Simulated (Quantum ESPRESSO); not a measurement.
**Cr2CdS4: spin-resolved density of states**

Wanted: the exchange-split electronic structure of Cr2CdS4.

Program: Quantum ESPRESSO 7.5. Level of theory: PBE with U = 3.5 eV on Cr d (ortho-atomic projectors); plane waves with GBRV 1.5 PBE potentials, no spin-orbit coupling. Results are calculated unless marked as measured.

### Step 1. Set-up

It takes space group Fd-3m (No. 227, cubic). Conventional cell: a = 10.217 Å, b = 10.217 Å, c = 10.217 Å, α = 90.00°, β = 90.00°, γ = 90.00°. Nearest to Cr lie 6 S at 2.42 Å. Nearest to Cd lie 4 S at 2.47 Å. S has 3 Cr at 2.42 Å and 1 Cd at 2.47 Å nearest. Farther neighbours and most contacts between anions are not listed.

The cell comes from the Crystallography Open Database.

### Step 2. Ground-state run

This state came out lowest in a comparison of starts that is told elsewhere.

Contents of pw.in:

```
&CONTROL
  calculation = 'scf'
  prefix = 'pwscf'
  outdir = './tmp'
  pseudo_dir = './pseudo'
  disk_io = 'low'
/
&SYSTEM
  ibrav = 0
  celldm(1) = 8
  nat = 14
  ntyp = 3
  ecutwfc = 40
  ecutrho = 280
  nbnd = 92
  occupations = 'smearing'
  smearing = 'fd'
  degauss = 0.00734986
  nspin = 2
  starting_magnetization(1) = 0.2143
  starting_magnetization(2) = 0
  starting_magnetization(3) = 0
/
&ELECTRONS
  conv_thr = 2.8d-08
  electron_maxstep = 150
  mixing_beta = 0.3
/
ATOMIC_SPECIES
Cr     51.9961 cr_pbe_v1.5.uspp.F.UPF
Cd    112.4140 cd_pbe_v1.uspp.F.UPF
S      32.0600 s_pbe_v1.4.uspp.F.UPF
CELL_PARAMETERS alat
   0.0000000000000    1.2067554816095    1.2067554816095
   1.2067554816095    0.0000000000000    1.2067554816095
   1.2067554816095    1.2067554816095    0.0000000000000
ATOMIC_POSITIONS crystal
Cr      0.6250000000    0.6250000000    0.6250000000
Cr      0.1250000000    0.6250000000    0.6250000000
Cr      0.6250000000    0.6250000000    0.1250000000
Cr      0.6250000000    0.1250000000    0.6250000000
Cd      0.0000000000    0.0000000000    0.0000000000
Cd      0.2500000000    0.2500000000    0.2500000000
S       0.3893000000    0.3893000000    0.3893000000
S       0.4179000000    0.8607000000    0.8607000000
S       0.3893000000    0.3893000000    0.8321000000
S       0.8607000000    0.4179000000    0.8607000000
S       0.8321000000    0.3893000000    0.3893000000
S       0.8607000000    0.8607000000    0.8607000000
S       0.3893000000    0.8321000000    0.3893000000
S       0.8607000000    0.8607000000    0.4179000000
K_POINTS automatic
6 6 6 0 0 0
HUBBARD {ortho-atomic}
U Cr-3d 3.5000
```

The run is started by

```bash
$ OMP_NUM_THREADS=1 mpirun -n 4 pw.x -nk 4 -in pw.in > pw.out
```

Log:

```text
Program PWSCF v.7.5 starts

     Message from routine setup:
     using ibrav=0 with symmetry is DISCOURAGED, use correct ibrav instead

     K-points division:     npool     =       4
     Subspace diagonalization in iterative solution of the eigenvalue problem:

     bravais-lattice index     =            0
     lattice parameter (alat)  =       8.0000  a.u.
     unit-cell volume          =    1799.5246 (a.u.)^3
     number of atoms/cell      =           14
     number of atomic types    =            3
     number of electrons       =       128.00
     number of Kohn-Sham states=           92
     kinetic-energy cutoff     =      40.0000  Ry
     charge density cutoff     =     280.0000  Ry
     scf convergence threshold =      2.8E-08
     mixing beta               =       0.3000
     number of iterations used =            8  plain     mixing
     Exchange-correlation=  SLA  PW   PBX  PBC
                           (   1   4   3   4   0   0   0)
     Hubbard projectors: ortho-atomic
     Hubbard parameters of DFT+U (Dudarev formulation) in eV:
     U(Cr-3d) =  3.5000

     Internal variables: lda_plus_u =T, lda_plus_u_kind = 0

     Internal variables: orbital_resolved =F, hub_pot_fix =F, apply_U = F

     celldm(1)=   8.000000  celldm(2)=   0.000000  celldm(3)=   0.000000
     celldm(4)=   0.000000  celldm(5)=   0.000000  celldm(6)=   0.000000

     crystal axes: (cart. coord. in units of alat)
               a(1) = (   0.000000   1.206755   1.206755 )
               a(2) = (   1.206755   0.000000   1.206755 )
               a(3) = (   1.206755   1.206755   0.000000 )

     reciprocal axes: (cart. coord. in units 2 pi/alat)
               b(1) = ( -0.414334  0.414334  0.414334 )
               b(2) = (  0.414334 -0.414334  0.414334 )
               b(3) = (  0.414334  0.414334 -0.414334 )

     PseudoPot. # 1 for Cr read from file:
     cr_pbe_v1.5.uspp.F.UPF
     Pseudo is Ultrasoft + core correction, Zval = 14.0

     PseudoPot. # 2 for Cd read from file:
     cd_pbe_v1.uspp.F.UPF
     Pseudo is Ultrasoft + core correction, Zval = 12.0

     PseudoPot. # 3 for S  read from file:
     s_pbe_v1.4.uspp.F.UPF
     Pseudo is Ultrasoft + core correction, Zval =  6.0

     atomic species   valence    mass     pseudopotential
     Cr               14.00    51.99610     Cr( 1.00)
     Cd               12.00   112.41400     Cd( 1.00)
     S                 6.00    32.06000     S ( 1.00)

     Starting magnetic structure
     atomic species   magnetization
     Cr              0.214
     Cd              0.000
     S               0.000

     48 Sym. Ops., with inversion, found (24 have fractional translation)

   Cartesian axes

     site n.     atom                  positions (alat units)
         1        Cr     tau(   1) = (   1.5084444   1.5084444   1.5084444  )
         2        Cr     tau(   2) = (   1.5084444   0.9050666   0.9050666  )
         3        Cr     tau(   3) = (   0.9050666   0.9050666   1.5084444  )
         4        Cr     tau(   4) = (   0.9050666   1.5084444   0.9050666  )
         5        Cd     tau(   5) = (   0.0000000   0.0000000   0.0000000  )
         6        Cd     tau(   6) = (   0.6033777   0.6033777   0.6033777  )
         7        S      tau(   7) = (   0.9395798   0.9395798   0.9395798  )
         8        S      tau(   8) = (   2.0773089   1.5429576   1.5429576  )
         9        S      tau(   9) = (   1.4739311   1.4739311   0.9395798  )
        10        S      tau(  10) = (   1.5429576   2.0773089   1.5429576  )
        11        S      tau(  11) = (   0.9395798   1.4739311   1.4739311  )
        12        S      tau(  12) = (   2.0773089   2.0773089   2.0773089  )
        13        S      tau(  13) = (   1.4739311   0.9395798   1.4739311  )
        14        S      tau(  14) = (   1.5429576   1.5429576   2.0773089  )

     number of k points=    16  Fermi-Dirac smearing, width (Ry)=  0.0073
                       cart. coord. in units 2pi/alat
        k(    1) = (   0.0000000   0.0000000   0.0000000), wk =   0.0046296
        k(    2) = (   0.0690557   0.0690557  -0.0690557), wk =   0.0370370
        k(    3) = (   0.1381114   0.1381114  -0.1381114), wk =   0.0370370
        k(    4) = (  -0.2071671  -0.2071671   0.2071671), wk =   0.0185185
        k(    5) = (   0.1381114  -0.0000000   0.0000000), wk =   0.0277778
        [... 11 further k-points ...]

     Dense  grid:   142463 G-vectors     FFT dimensions: (  80,  80,  80)

     Smooth grid:    61527 G-vectors     FFT dimensions: (  60,  60,  60)

     Check: negative core charge=   -0.000003
     Generating pointlists ...
     new r_m :   0.2355 (alat units)  1.8842 (a.u.) for type    1
     new r_m :   0.2402 (alat units)  1.9217 (a.u.) for type    2
     new r_m :   0.2355 (alat units)  1.8842 (a.u.) for type    3

     Initial potential from superposition of free atoms

     starting charge     122.9996, renormalised to     128.0000

     negative rho (up, down):  2.469E-02 2.368E-02

     STARTING HUBBARD OCCUPATIONS:

     =================== HUBBARD OCCUPATIONS ===================
     ------------------------ ATOM    1 ------------------------
     Tr[ns(  1)] (up, down, total) =   3.40000  0.00000  3.40000
     Atomic magnetic moment for atom   1 =   3.40000
     [... lines left out ...]
     ------------------------ ATOM    2 ------------------------
     Tr[ns(  2)] (up, down, total) =   3.40000  0.00000  3.40000
     Atomic magnetic moment for atom   2 =   3.40000
     [... lines left out ...]
     ------------------------ ATOM    3 ------------------------
     Tr[ns(  3)] (up, down, total) =   3.40000  0.00000  3.40000
     Atomic magnetic moment for atom   3 =   3.40000
     [... lines left out ...]
     ------------------------ ATOM    4 ------------------------
     Tr[ns(  4)] (up, down, total) =   3.40000  0.00000  3.40000
     Atomic magnetic moment for atom   4 =   3.40000
     [... lines left out ...]
     Number of occupied Hubbard levels =   13.6000

     Atomic wfc used for Hubbard projectors are orthogonalized

     Starting wfcs are   90 randomized atomic wfcs +    2 random wfcs

     Self-consistent Calculation

     iteration #  1     ecut=    40.00 Ry     beta= 0.30
     Davidson diagonalization with overlap
     ethr =  1.00E-02,  avg # of iterations =  6.4

     =================== HUBBARD OCCUPATIONS ===================
     ------------------------ ATOM    1 ------------------------
     Tr[ns(  1)] (up, down, total) =   3.50519  0.34784  3.85303
     Atomic magnetic moment for atom   1 =   3.15735
     [... lines left out ...]
     ------------------------ ATOM    2 ------------------------
     Tr[ns(  2)] (up, down, total) =   3.50519  0.34784  3.85303
     Atomic magnetic moment for atom   2 =   3.15735
     [... lines left out ...]
     ------------------------ ATOM    3 ------------------------
     Tr[ns(  3)] (up, down, total) =   3.50519  0.34784  3.85303
     Atomic magnetic moment for atom   3 =   3.15735
     [... lines left out ...]
     ------------------------ ATOM    4 ------------------------
     Tr[ns(  4)] (up, down, total) =   3.50519  0.34784  3.85303
     Atomic magnetic moment for atom   4 =   3.15735
     [... lines left out ...]
     Number of occupied Hubbard levels =   15.4121

     negative rho (up, down):  2.314E-02 2.405E-02

     total energy              =   -1123.78013182 Ry
     estimated scf accuracy    <       3.04754069 Ry

     total magnetization       =    12.00 Bohr mag/cell
     absolute magnetization    =    13.66 Bohr mag/cell

     iteration #  2     ecut=    40.00 Ry     beta= 0.30
     Davidson diagonalization with overlap
     ethr =  2.38E-03,  avg # of iterations =  2.2

     negative rho (up, down):  2.219E-02 2.475E-02

     total energy              =   -1124.28309291 Ry
     estimated scf accuracy    <       0.33699853 Ry

     total magnetization       =    12.00 Bohr mag/cell
     absolute magnetization    =    14.60 Bohr mag/cell

     [... further iterations left out ...]

     iteration # 14     ecut=    40.00 Ry     beta= 0.30
     Davidson diagonalization with overlap
     ethr =  3.23E-11,  avg # of iterations =  3.0

     negative rho (up, down):  2.158E-02 4.144E-02

     total energy              =   -1124.39321745 Ry
     estimated scf accuracy    <       0.00000003 Ry

     total magnetization       =    12.00 Bohr mag/cell
     absolute magnetization    =    14.97 Bohr mag/cell

     iteration # 15     ecut=    40.00 Ry     beta= 0.30
     Davidson diagonalization with overlap
     ethr =  2.64E-11,  avg # of iterations =  2.0

     negative rho (up, down):  2.158E-02 4.144E-02

     Magnetic moment per site  (integrated on atomic sphere of radius R)
     atom   1 (R=0.236)  charge= 11.8746  magn=  2.9603
     atom   2 (R=0.236)  charge= 11.8746  magn=  2.9603
     atom   3 (R=0.236)  charge= 11.8746  magn=  2.9603
     atom   4 (R=0.236)  charge= 11.8746  magn=  2.9603
     atom   5 (R=0.240)  charge=  9.5484  magn= -0.0008
     atom   6 (R=0.240)  charge=  9.5484  magn= -0.0008
     atom   7 (R=0.236)  charge=  4.2007  magn= -0.1365
     atom   8 (R=0.236)  charge=  4.2007  magn= -0.1365
     atom   9 (R=0.236)  charge=  4.2007  magn= -0.1365
     atom  10 (R=0.236)  charge=  4.2007  magn= -0.1365
     atom  11 (R=0.236)  charge=  4.2007  magn= -0.1365
     atom  12 (R=0.236)  charge=  4.2007  magn= -0.1365
     atom  13 (R=0.236)  charge=  4.2007  magn= -0.1365
     atom  14 (R=0.236)  charge=  4.2007  magn= -0.1365

     End of self-consistent calculation

     =================== HUBBARD OCCUPATIONS ===================
     ------------------------ ATOM    1 ------------------------
     Tr[ns(  1)] (up, down, total) =   3.84759  0.51037  4.35796
     Atomic magnetic moment for atom   1 =   3.33722
     [... lines left out ...]
     ------------------------ ATOM    2 ------------------------
     Tr[ns(  2)] (up, down, total) =   3.84759  0.51037  4.35796
     Atomic magnetic moment for atom   2 =   3.33722
     [... lines left out ...]
     ------------------------ ATOM    3 ------------------------
     Tr[ns(  3)] (up, down, total) =   3.84759  0.51037  4.35796
     Atomic magnetic moment for atom   3 =   3.33722
     [... lines left out ...]
     ------------------------ ATOM    4 ------------------------
     Tr[ns(  4)] (up, down, total) =   3.84759  0.51037  4.35796
     Atomic magnetic moment for atom   4 =   3.33722
     [... lines left out ...]
     Number of occupied Hubbard levels =   17.4318

     [... lines left out ...]
     the Fermi energy is     8.6676 ev

!    total energy              =   -1124.39321754 Ry
     estimated scf accuracy    <          1.2E-09 Ry
     smearing contrib. (-TS)   =      -0.00008330 Ry
     internal energy E=F+TS    =   -1124.39313423 Ry

     The total energy is F=E-TS. E is the sum of the following terms:
     one-electron contribution =    -551.69415982 Ry
     hartree contribution      =     337.01911369 Ry
     xc contribution           =    -237.05611249 Ry
     ewald contribution        =    -673.16901777 Ry
     Hubbard energy            =       0.50704215 Ry

     total magnetization       =    12.00 Bohr mag/cell
     absolute magnetization    =    14.97 Bohr mag/cell

     convergence has been achieved in  15 iterations

=------------------------------------------------------------------------------=
   JOB DONE.
=------------------------------------------------------------------------------=
```

Elapsed: 8.8 min, on 4 MPI ranks of Arm Neoverse N1, shared host; peak memory 1.6 GiB; 35 min of CPU time.

Spin moment in the atom's sphere by atom:

| atom | spin moment in the atom's sphere (μB) |
| --- | --- |
| Cr1 | 2.96 |
| Cr2 | 2.96 |
| Cr3 | 2.96 |
| Cr4 | 2.96 |
| Cd5 | 0.00 |
| Cd6 | 0.00 |
| S7 | -0.14 |
| S8 | -0.14 |
| S9 | -0.14 |
| S10 | -0.14 |
| S11 | -0.14 |
| S12 | -0.14 |
| S13 | -0.14 |
| S14 | -0.14 |

Read from the output:

```
smearing term TS       : 0.001133 eV
magnetization          : 12 μB
absolute magnetization : 14.97 μB
final state            : ferromagnetic
```

(Continued in part 2 of 2.)

[Logs and program files are shortened in this print: banners, set-up blocks, solver, clock and traceback lines can be left out without a mark of their own.]

[Logs are printed without paths, hosts, clocks, repeated set-up lines and the standing remarks that a program may print on its own settings, such as how far it seeks lower states.]

[Hosts, paths, dates, database ids (printed as entryN), source tags and the programs' standing remarks are cut or masked in the printed files.]

[Where a cell is said to come from a database of computed structures, the database is the Materials Project.]
